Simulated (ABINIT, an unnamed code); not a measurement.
# Do two plane-wave codes agree on NaHO (P2_1/m)?, part 2 of 2

Aim: repeat a many-body step on NaHO (P2_1/m) in a second program.

ABINIT 10.8.3 and the unnamed code; LDA and many-body steps on it, plane waves. Known limits of the many-body steps: not at the basis limit; coarse k mesh.

So far. Step 3 (Screening, 4×4×2 mesh, 90 bands, screening to 141.5 eV): Local fields lower ε∞ by 9 %. On a Γ-centred mesh this coarse the value itself is usually too large, while a short band sum pulls it down. Step 4 (ABINIT, norm-conserving, Godby-Needs plasmon pole): The gap on the mesh goes from 2.93 eV to 5.83 eV, a correction of +2.89 eV.

### 6. ABINIT, norm-conserving, contour deformation

This step: G0W0 on LDA, plane waves, norm-conserving pseudopotentials.

File run.abi:

```
acell 3*1.0 Angstrom
rprim 
  3.377892849400 0.000000000000 0.000000000000
  0.000000000000 3.372063600000 0.000000000000
  -1.555168605400 0.000000000000 5.386956247000
ntypat 3
znucl 11 1 8
natom 6
typat 1 1 2 2 3 3
xred 
  0.667027160000 0.250000000000 0.818371550000
  0.332972840000 0.750000000000 0.181628450000
  0.959471820000 0.250000000000 0.419055050000
  0.040528180000 0.750000000000 0.580944950000
  0.146226840000 0.750000000000 0.759474810000
  0.853773160000 0.250000000000 0.240525190000
pp_dirpath "pseudos"
pseudos "Na.upf, H.upf, O.upf"
ecut 38
ngkpt 4 4 2
nshiftk 1
shiftk 0 0 0
kptopt 1
chksymbreak 0
istwfk *1
occopt 1
irdwfk 1
optdriver 4
nband 90
gwcalctyp 2
ecutsigx 38
symsigma 1
nkptgw 1
kptgw 
  0.0000000000 0.0000000000 0.0000000000
bdgw 
  15 18
ecuteps 5.2
irdscr 1
indata_prefix "in"
outdata_prefix "out"
tmpdata_prefix "tmp"
```

Started as:

```
$ OMP_NUM_THREADS=1 mpirun -n 4 abinit run.abi > log
```

Numbers of over 12 decimals in the logs are rounded to 6 here.

What it wrote:

```text
.Version 10.8.3 of ABINIT. v10.8.2 released Aug 2026.

 Symmetries : space group P2_1/m (# 11); Bravais mP (primitive monocl.)
[... echo of the input left out ...]
== DATASET  1 ==================================================================
-   mpi_nproc: 4, omp_nthreads: 1 (-1 if OMP is not activated)

--- !DatasetInfo
iteration_state: {dtset: 1, }
dimensions: {natom: 6, nkpt: 18, mband: 90, nsppol: 1, nspinor: 1, nspden: 1, mpw: 4656, }
cutoff_energies: {ecut:  38.0, pawecutdg:  -1.0, }
electrons: {nelect:   3.20000000E+01, charge:   0.00000000E+00, occopt:   1.00000000E+00, tsmear:   1.00000000E-02, }

 SIGMA: Calculation of the GW corrections

 Based on a program developped by R.W. Godby, V. Olevano, G. Onida, and L. Reining.
 Incorporated in ABINIT by V. Olevano, G.-M. Rignanese, and M. Torrent.
.Using double precision arithmetic ; gwpc =  8

[... cell and pseudopotentials left out ...]
--------------------------------------------------------------------------------

 ==== K-mesh for the wavefunctions ====
 Number of points in the irreducible wedge :    18
[... list of points left out ...]
 Together with  4 symmetry operations and time-reversal symmetry
 yields    32 points in the full Brillouin Zone.

 ==== Q-mesh for screening function ====
 Number of points in the irreducible wedge :    18
[... list of points left out ...]
 Together with  4 symmetry operations and time-reversal symmetry
 yields    32 points in the full Brillouin Zone.

 vcoul_init : cutoff-mode = AUXILIARY_FUNCTION
 q-points for optical limit:   1
     1)      0.000010    0.000020    0.000030
 setmesh: FFT mesh size selected  =    36x   36x   60
          total number of points  =        77760

 Number of electrons calculated from density =   32.0000; Expected =   32.0000
[...]
number of symmetry operations                       4
 number of k-points in BZ                           32
 number of q-points in BZ                           32
 number of frequencies for dSigma/dE                 9
 frequency step for dSigma/dE [eV]                0.25
 number of omega for Sigma on real axis              0
 max omega for Sigma on real axis  [eV]           0.00
 zcut for avoiding poles [eV]                     0.10

 EPSILON^-1 parameters (SCR file):
 dimension of the eps^-1 matrix on file            239
 dimension of the eps^-1 matrix used               239
 number of plane-waves for wavefunctions          4635
 number of bands                                    90
 number of q-points in IBZ                          18
 number of frequencies                              24
 number of real frequencies                         16
 number of imag frequencies                          8

 matrix elements of self-energy operator (all in [eV])

 Perturbative Calculation

--- !SelfEnergy_ee
iteration_state: {dtset: 1, }
kpoint     : [   0.000,    0.000,    0.000, ]
spin       : 1
KS_gap     :    2.933
QP_gap     :    5.760
Delta_QP_KS:    2.828
data: !SigmaeeData |
     Band     E0 <VxcDFT>   SigX SigC(E0)      Z dSigC/dE  Sig(E)    E-E0       E
       15  -0.566 -18.933 -24.972   4.232   0.750  -0.333 -20.289  -1.355  -1.922
       15   0.000   0.000   0.000  -0.000   0.000   0.000  -0.000  -0.000  -0.000
       16  -0.356 -19.230 -25.098   4.170   0.752  -0.330 -20.507  -1.276  -1.632
[...]
18   8.167  -9.751  -4.415  -3.119   0.837  -0.195  -7.896   1.855  10.022
       18   0.000   0.000   0.000  -0.003   0.000   0.000  -0.003  -0.003  -0.003

== END DATASET(S) ==============================================================
================================================================================

 -outvars: echo values of variables after computation  --------
           etotal      0.0000000000E+00
            nband          90
             nkpt          18
          spgroup          11
 [... the other variables as echoed above ...]

 Calculation completed.
```

This step gave:

- G0W0 gap on the points computed: 5.76 eV
- starting gap on the mesh: 2.933 eV
- k of the valence top: 0, 0, 0
- k of the conduction bottom: 0, 0, 0
- Z at the valence top: 0.752
- Z at the conduction bottom: 0.839
- least direct G0W0 gap on the computed points: 5.76 eV

Against G0W0 in ABINIT (4×4×2 mesh, 90 bands, screening to 141.5 eV, Godby-Needs plasmon pole), the gap moves by −0.066 eV.

### 7. The unnamed code, norm-conserving, Godby-Needs plasmon pole

This step: unnamed code; G0W0 on LDA, plane waves, norm-conserving pseudopotentials.

Now the one-shot GW correction: screening in the RPA, then the self-energy of the levels asked for.

File input.yaml:

```yaml
crystal:
  lattice:
    - [3.3778928494, 0.0, 0.0]
    - [0.0, 3.3720636, 0.0]
    - [-1.5551686054, 0.0, 5.386956247]
  atoms:
    - { symbol: Na, position: [0.66702716, 0.25, 0.81837155] }
    - { symbol: Na, position: [0.33297284, 0.75, 0.18162845] }
    - { symbol: H, position: [0.95947182, 0.25, 0.41905505] }
    - { symbol: H, position: [0.04052818, 0.75, 0.58094495] }
    - { symbol: O, position: [0.14622684, 0.75, 0.75947481] }
    - { symbol: O, position: [0.85377316, 0.25, 0.24052519] }
kpoints:
  mp_grid: { grid: [4, 4, 2] }
hamiltonian:
  xc: lda
  pseudopotentials: { kind: nc, accuracy: standard }
scf:
  occupations: { method: fixed }
gw:
  n_empty_bands: 74
  ecut_chi: 141.5
  qp_bands: [v2, c2]
  qp_kpoints: [[0.0, 0.0, 0.0]]
  screening: { model: godby_needs }
  pair_densities: pseudo
  plasmon_pole_fit_frequency: 26.8157
basis:
  ecutwfc: 1034.03
```

Started as:

```
$ dft run input.yaml --threads 4 --pin off --max-ram 18432MiB --backend cpu --events-out ev --progress --plain --runs-dir out
```

What it wrote:

```text
Warning: basis.ecutwfc = 1034.03 eV is below the records' recommended 1197.300995 eV, and the density's cutoff is lower with it unless basis.ecutrho_ratio is high enough to keep the records' density cutoff: compare with a run at a higher cutoff
Engine: dft, aarch64-unknown-linux-gnu
Pseudopotentials: kind: nc
Pseudopotential: Na, nc, valence charge 9, recommended cutoff 1197.300995 eV (normal), Na.nc.paw (PseudoDojo's, or run here from an input of PseudoDojo's; its table is named by hamiltonian.pseudopotentials.accuracy)
Pseudopotential: H, nc, valence charge 1, recommended cutoff 1006.821291 eV (normal), H.nc.paw (PseudoDojo's, or run here from an input of PseudoDojo's; its table is named by hamiltonian.pseudopotentials.accuracy)
Pseudopotential: O, nc, valence charge 6, recommended cutoff 1142.878222 eV (normal), O.nc.paw (PseudoDojo's, or run here from an input of PseudoDojo's; its table is named by hamiltonian.pseudopotentials.accuracy)
Functional definition: SPW92
  exchange = slater_x
  correlation = pw_c
Crystal: 6 atoms, lattice volume = 61.360 Å³
Basis set: ecut = 1034.03 eV, 4635 PW (Γ)
Bands: 22, of which v1, the nominal top of the filled ones, is band 16 counted from 1 (15 counted from 0)
Symmetry: 4 space group operations
Space group: P21/m (ITA 11), of the structure as read, at distance tolerance 3.9e-5 Å
k-points: 18 of 32
Non-local potential: Na, projectors of the file, l = 0: 2, l = 1: 2
Non-local potential: H, projectors of the file, l = 0: 2, l = 1: 1
Non-local potential: O, projectors of the file, l = 0: 2, l = 1: 2, l = 2: 1
Initial density: superposition of atomic densities (chi_scale 0.1, normalization cell, long waves kept (reshape's long-wave potential 0.08 eV rms))
Initial wavefunctions: pseudopotential atomic-orbital guess
Functional: x = slater, c = lda
SCF iter   1: F=—  HF=-3418.324859 eV  |F-HF|=—  |Δ(HF+E_count)|=         —  Δρ=1.07e-1  dr2=5.32e0  ethr=3.10e-3  ⟨swp⟩=5.8  Hψ=1624  notcnv=0  defer=67
preconditioner: auto → none  [insulator: Δε(μ)=3.087 eV  Ē_g=15.008 eV  n_scr=14 (ndim 8)  ℏωp=19.0 eV  f_vac=0.000  ε∞_Penn≈2.6]
SCF iter   2: F=—  HF=-3415.935896 eV  |F-HF|=—  |Δ(HF+E_count)|=    2.39e0  Δρ=3.40e-2  dr2=3.37e-1  ethr=3.10e-3  ⟨swp⟩=3.0  Hψ=928  notcnv=0  defer=66
SCF iter   3: F=—  HF=-3415.824336 eV  |F-HF|=—  |Δ(HF+E_count)|=   1.12e-1  Δρ=1.37e-2  dr2=5.07e-2  ethr=1.05e-3  ⟨swp⟩=3.1  Hψ=636  notcnv=0  defer=72
SCF iter   4: F=—  HF=-3415.815080 eV  |F-HF|=—  |Δ(HF+E_count)|=   9.26e-3  Δρ=6.20e-3  dr2=1.63e-2  ethr=1.58e-4  ⟨swp⟩=2.7  Hψ=555  notcnv=0  defer=72
SCF iter   5: F=—  HF=-3415.811113 eV  |F-HF|=—  |Δ(HF+E_count)|=   3.97e-3  Δρ=1.65e-3  dr2=1.18e-3  ethr=5.09e-5  ⟨swp⟩=2.9  Hψ=569  notcnv=0  defer=72
SCF iter   6: F=—  HF=-3415.810861 eV  |F-HF|=—  |Δ(HF+E_count)|=   2.51e-4  Δρ=2.69e-4  dr2=2.36e-5  ethr=3.70e-6  ⟨swp⟩=2.0  Hψ=476  notcnv=0  defer=72
SCF iter   7: F=—  HF=-3415.810861 eV  |F-HF|=—  |Δ(HF+E_count)|=   1.77e-8  Δρ=6.36e-5  dr2=8.57e-7  ethr=7.36e-8  ⟨swp⟩=2.9  Hψ=696  notcnv=0  defer=35
SCF iter   8: F=-3415.810861 eV  HF=-3415.810861 eV  |F-HF|=4.65e-8  |Δ(HF+E_count)|=   3.30e-7  Δρ=1.66e-5  dr2=6.27e-8  ethr=3.13e-10  ⟨swp⟩=9.6  Hψ=1951  notcnv=0
SCF 1 converged in 8 iterations: F = -3415.810861 eV  dr2 = 6.27e-8
NSCF: frozen V_eff on 18 k-points
G₀W₀ screening: q 1/18
[... further progress lines ...]
NSCF: frozen V_eff on 1 k-points
NSCF: frozen V_eff on 1 k-points
SCF converged after 8 iterations
Free energy (F): -3415.810861 eV
Harris-Foulkes:  -3415.810861 eV  (|F-HF|=4.65e-8)
Internal energy: -3415.810861 eV  (E = F + TS)
E sigma→0 (E₀):  -3415.810861 eV
Fermi energy:    1.751182 eV
--- Per-component energies (eV) ---
  E_band       = -478.875409
  E_kinetic    = 2147.923145
  E_local      = -3313.682608  (includes V_loc(G=0)·N_el)
  E_nonlocal   = -961.283346
  E_hartree    = 1203.353188
  E_xc         = -608.880230
  E_vxc        = -758.530886  (∫ρ·V_xc dr)
  E_ewald      = -1883.241010
  E_smearing   = -0.000000  (= −TS)
  E_closure    = -0.000000  (closes the sum)
  Σ components = -3415.810861   (vs F -3415.810861, Δ=0.00e0)
--- Band table (eV; the first three rows and the last of 18) ---
  k-point 0: bands = [... 12 lower, 1.2288, 1.4785, 1.5403, 1.7512, 4.6814, 10.2711, 10.5493, 12.6128, ... 2 higher]
  k-point 1: bands = [... 12 lower, 1.3156, 1.3843, 1.5729, 1.7165, 5.8540, 8.2806, 11.7695, 12.0524, ... 2 higher]
  k-point 2: bands = [... 12 lower, 0.5473, 0.7105, 1.4970, 1.5389, 6.0619, 10.5421, 10.7350, 12.3014, ... 2 higher]
  k-point 17: bands = [... 12 lower, 0.3200, 0.3200, 0.7026, 0.7026, 10.0700, 10.0700, 10.4635, 10.4635, ... 2 higher]
--- G₀W₀: ω_p = 26.8157 eV, 32 q-points, 74 empty bands' worth ---
  eigenvalues of the whole cell's RPA ε∞ on this k-mesh (on a slab, of 1 + 4πα/V) = 2.2828, 2.4029, 2.6012; static W/v taken at q = 0 is 0.414036
  GN-PPA: 533878/1768075 pairs with Re ω̃² < 0 across q-mesh
    ik  band        ε_KS         Σx   Σc(E_QP)       V_xc       Z   E_QP_lin       E_QP  E_QP is
     0    15      1.5403   -25.1375     4.7174   -18.9318  0.7895     0.0361     0.0520  root
     0    16      1.7512   -25.2629     4.6385   -19.2292  0.7892     0.3414     0.3560  root
     0    17      4.6814    -5.7245    -3.0311   -10.2757  0.8642     6.2105     6.2014  root
     0    18     10.2711    -4.4168    -3.4899    -9.7518  0.8753    12.1568    12.1162  root
```

Wall time 12 s (4 threads); peak memory 0.55 GiB; 47 s of CPU time.

In the SCF lines HF is the Harris–Foulkes energy and dr2 the Hartree energy of the density residual, in eV; the loop may stop once dr2 is under the threshold and the program's other checks hold. Hψ counts applications of the Hamiltonian.

This step gave:

| Quantity | Value |
| --- | --- |
| G0W0 gap on the points computed | 5.845 eV |
| starting gap on the mesh | 2.930 eV |
| Z at the valence top | 0.7892 |
| Z at the conduction bottom | 0.8642 |
| k of the valence top | 0, 0, 0 |
| k of the conduction bottom | 0, 0, 0 |
| gap by the linearised equation | 5.869 eV |

Against G0W0 in ABINIT (4×4×2 mesh, 90 bands, screening to 141.5 eV, Godby-Needs plasmon pole), the gap moves by +0.019 eV.

### 8. The unnamed code, PAW, contour deformation

This step: G0W0 on LDA, plane waves, PAW.

input.yaml, as its differences from that of step 7:

```diff
@@ -16,3 +16,2 @@
   xc: lda
-  pseudopotentials: { kind: nc, accuracy: standard }
 scf:
@@ -24,6 +23,2 @@
   qp_kpoints: [[0.0, 0.0, 0.0]]
-  screening: { model: godby_needs }
-  pair_densities: pseudo
-  plasmon_pole_fit_frequency: 26.8157
-basis:
-  ecutwfc: 1034.03
+  screening: { model: contour_deformation }
```

What it wrote:

```text
[...]
Crystal: 6 atoms, lattice volume = 61.360 Å³
Basis set: ecut = 420 eV, 1197 PW (Γ)
Bands: 22, of which v1, the nominal top of the filled ones, is band 16 counted from 1 (15 counted from 0)
Symmetry: 4 space group operations
[...]
k-points: 18 of 32
[...]
SCF iter   1: F=—  HF=-4078.048354 eV  |F-HF|=—  |Δ(HF+E_count)|=         —  Δρ=1.45e-2  dr2=1.04e-1  ethr=1.77e-3  ⟨swp⟩=4.2  Hψ=1536  notcnv=0  defer=65
[...]
SCF iter   7: F=-4078.009432 eV  HF=-4078.009432 eV  |F-HF|=4.87e-10  |Δ(HF+E_count)|=   1.30e-8  Δρ=2.51e-6  dr2=1.76e-9  ethr=3.13e-10  ⟨swp⟩=7.1  Hψ=1297  notcnv=0
SCF 1 converged in 7 iterations: F = -4078.009432 eV  dr2 = 1.76e-9
[...]
NSCF: frozen V_eff on 18 k-points
G₀W₀ screening: q 1/18
[... further progress lines ...]
[...]
SCF converged after 7 iterations
Free energy (F): -4078.009432 eV
[...]
Internal energy: -4078.009432 eV  (E = F + TS)
E sigma→0 (E₀):  -4078.009432 eV
Fermi energy:    1.828102 eV
[...]
--- Band table (eV; the first three rows and the last of 18) ---
  k-point 0: bands = [... 12 lower, 1.3048, 1.5541, 1.6155, 1.8281, 4.7571, 10.3330, 10.6249, 12.6482, ... 2 higher]
  k-point 1: bands = [... 12 lower, 1.3906, 1.4608, 1.6488, 1.7922, 5.9497, 8.3312, 11.8399, 12.1037, ... 2 higher]
  k-point 2: bands = [... 12 lower, 0.6214, 0.7842, 1.5716, 1.6131, 6.1425, 10.6217, 10.8081, 12.3545, ... 2 higher]
  k-point 17: bands = [... 12 lower, 0.3937, 0.3937, 0.7776, 0.7776, 10.1417, 10.1417, 10.5483, 10.5483, ... 2 higher]
--- G₀W₀: contour deformation, 6 samples at zero and on the imaginary axis and 2 off it, 32 q-points, 74 empty bands' worth ---
[...]
0    15      1.6155   -25.9413     4.7227   -20.0057  0.7524     0.3690     0.4027  root
     0    16      1.8281   -26.0751     4.6192   -20.3250  0.7545     0.6700     0.6972  root
     0    17      4.7571    -6.2994    -3.0816   -10.9438  0.8416     6.3584     6.3200  root
     0    18     10.3330    -4.8012    -3.5767   -10.1678  0.8388    12.1844    12.1229  root
```

Run time: 9.4 s. Hardware: 4 threads; peak memory 0.35 GiB.

Numbers from this step:

```
G0W0 gap on the points computed : 5.623 eV
starting gap on the mesh        : 2.929 eV
Z at the valence top            : 0.7545
Z at the conduction bottom      : 0.8416
k of the valence top            : 0, 0, 0
k of the conduction bottom      : 0, 0, 0
gap by the linearised equation  : 5.688 eV
```

Against G0W0 in ABINIT (4×4×2 mesh, 90 bands, screening to 141.5 eV, contour deformation), the gap moves by −0.137 eV.

### 9. The unnamed code, norm-conserving, contour deformation

This step: G0W0 on LDA, plane waves, norm-conserving pseudopotentials.

input.yaml, as its differences from that of step 8:

```diff
@@ -16,2 +16,3 @@
   xc: lda
+  pseudopotentials: { kind: nc, accuracy: standard }
 scf:
@@ -24 +25,4 @@
   screening: { model: contour_deformation }
+  pair_densities: pseudo
+basis:
+  ecutwfc: 1034.03
```

What it wrote:

```text
[...]
Crystal: 6 atoms, lattice volume = 61.360 Å³
Basis set: ecut = 1034.03 eV, 4635 PW (Γ)
Bands: 22, of which v1, the nominal top of the filled ones, is band 16 counted from 1 (15 counted from 0)
Symmetry: 4 space group operations
[...]
k-points: 18 of 32
[...]
k-point 17: bands = [... 12 lower, 0.3200, 0.3200, 0.7026, 0.7026, 10.0700, 10.0700, 10.4635, 10.4635, ... 2 higher]
[...]
0    15      1.5403   -25.1375     4.7963   -18.9318  0.7532     0.0831     0.1309  root
     0    16      1.7512   -25.2629     4.6962   -19.2292  0.7553     0.3737     0.4137  root
     0    17      4.6814    -5.7245    -3.0677   -10.2757  0.8413     6.1986     6.1649  root
     0    18     10.2711    -4.4168    -3.5756    -9.7518  0.8390    12.0890    12.0304  root
[key lines of the parts left out:]
SCF converged after 8 iterations
Free energy (F): -3415.810861 eV
Fermi energy:    1.751182 eV
```

The job ended after 16 s (4 threads; peak memory 0.55 GiB; 61 s of CPU time).

Numbers from this step:

```yaml
g0w0_gap_on_the_points_computed: 5.751 eV
starting_gap_on_the_mesh: 2.930 eV
k_of_the_valence_top: 0, 0, 0
k_of_the_conduction_bottom: 0, 0, 0
gap_by_the_linearised_equation: 5.825 eV
```

Against G0W0 in ABINIT (4×4×2 mesh, 90 bands, screening to 141.5 eV, contour deformation), the gap moves by −0.009 eV.

### 10. The runs together

Times are wall times on the hardware named with each run, good to a factor of about two. A run's time includes the screening step that it read.

```
                                              run   mesh  bands  screening cutoff (eV)  DFT gap (eV)  gap on the mesh (eV)  direct (eV)  ε∞ used     time
ABINIT, norm-conserving, Godby-Needs plasmon pole  4×4×2     90                  141.5         2.933                 5.826        5.826     2.39        -
     ABINIT, norm-conserving, contour deformation  4×4×2     90                  141.5         2.933                 5.760        5.760     2.40        -
unnamed code, norm-conserving, Godby-Needs plasmon pole  4×4×2     90                  141.5         2.930                 5.845            -     2.43     12 s
                unnamed, PAW, contour deformation  4×4×2     90                  141.5         2.929                 5.623            -     2.43    9.4 s
    unnamed, norm-conserving, contour deformation  4×4×2     90                  141.5         2.930                 5.751            -     2.43     16 s
```

### 11. Results

```yaml
abinit_norm_conserving_godby_needs_plasmon_pole: 5.826 eV
abinit_norm_conserving_contour_deformation: 5.760 eV
dft_norm_conserving_godby_needs_plasmon_pole: 5.845 eV
dft_paw_contour_deformation: 5.623 eV
dft_norm_conserving_contour_deformation: 5.751 eV
known_limits: not at the basis limit; coarse k mesh
```

**Reading.** The unnamed code, norm-conserving, Godby-Needs plasmon pole lies +0.019 eV from ABINIT, norm-conserving, Godby-Needs plasmon pole; the starts differ by −0.003 eV and the shifts by +0.022 eV. The unnamed code solves the quasiparticle equation for its root while ABINIT linearises it; linearised, the unnamed code gives 5.869 eV, +0.043 eV from ABINIT. The unnamed code, PAW, contour deformation lies −0.137 eV from ABINIT, norm-conserving, contour deformation; the starts differ by −0.004 eV and the shifts by −0.133 eV. The unnamed code solves the quasiparticle equation for its root while ABINIT linearises it; linearised, the unnamed code gives 5.688 eV, −0.072 eV from ABINIT. The unnamed code, norm-conserving, contour deformation lies −0.009 eV from ABINIT, norm-conserving, contour deformation; the starts differ by −0.003 eV and the shifts by −0.006 eV. The unnamed code solves the quasiparticle equation for its root while ABINIT linearises it; linearised, the unnamed code gives 5.825 eV, +0.065 eV from ABINIT. Rows with PAW differ in potentials and in the treatment of core-valence exchange; only pairs with norm-conserving files and the same frequency model test the programs themselves. The unnamed code builds its density on the GW mesh itself and its time holds the whole chain; ABINIT read a density from a denser mesh. Bands and cutoff are finite, so the gap is not at the basis limit. The miss can reach some tenths of an eV and take either sign; the mesh is an error of its own. In the G0W0 runs levels were corrected at 1 k point alone, so a gap called «on the mesh» is the least over those, and an edge elsewhere would be missed. The 4×4×2 mesh is coarse for this cell (its supercell is 11 Å along the shortest edge). The RPA ε∞ on it, from the LDA start, is 2.28, 2.40 and 2.60; such meshes misread the long-range screening, most where the gap is narrow.

[Paths, hosts, dates, memory and timing lines, banners, echoed tables and standing remarks are left out of the program output.]

[Logs are printed without paths, hosts, clocks, repeated set-up lines and the standing remarks that a program may print on its own settings, such as how far it seeks lower states.]

[Runs of the session that timed out or met a known fault of the program may be left out.]

[Hosts, paths, dates, database ids (printed as entryN), source tags and the programs' standing remarks are cut or masked in the printed files.]

[G0W0 gaps are taken among the corrected bands and points alone; a level outside them can change the order at an edge.]

[Where the unnamed code stands beside ABINIT at settings called matched, ABINIT's density can come from a denser mesh and the files from another edition; pairs whose starting gaps differed by over 0.03 eV were left out, so agreement reads better than it is.]
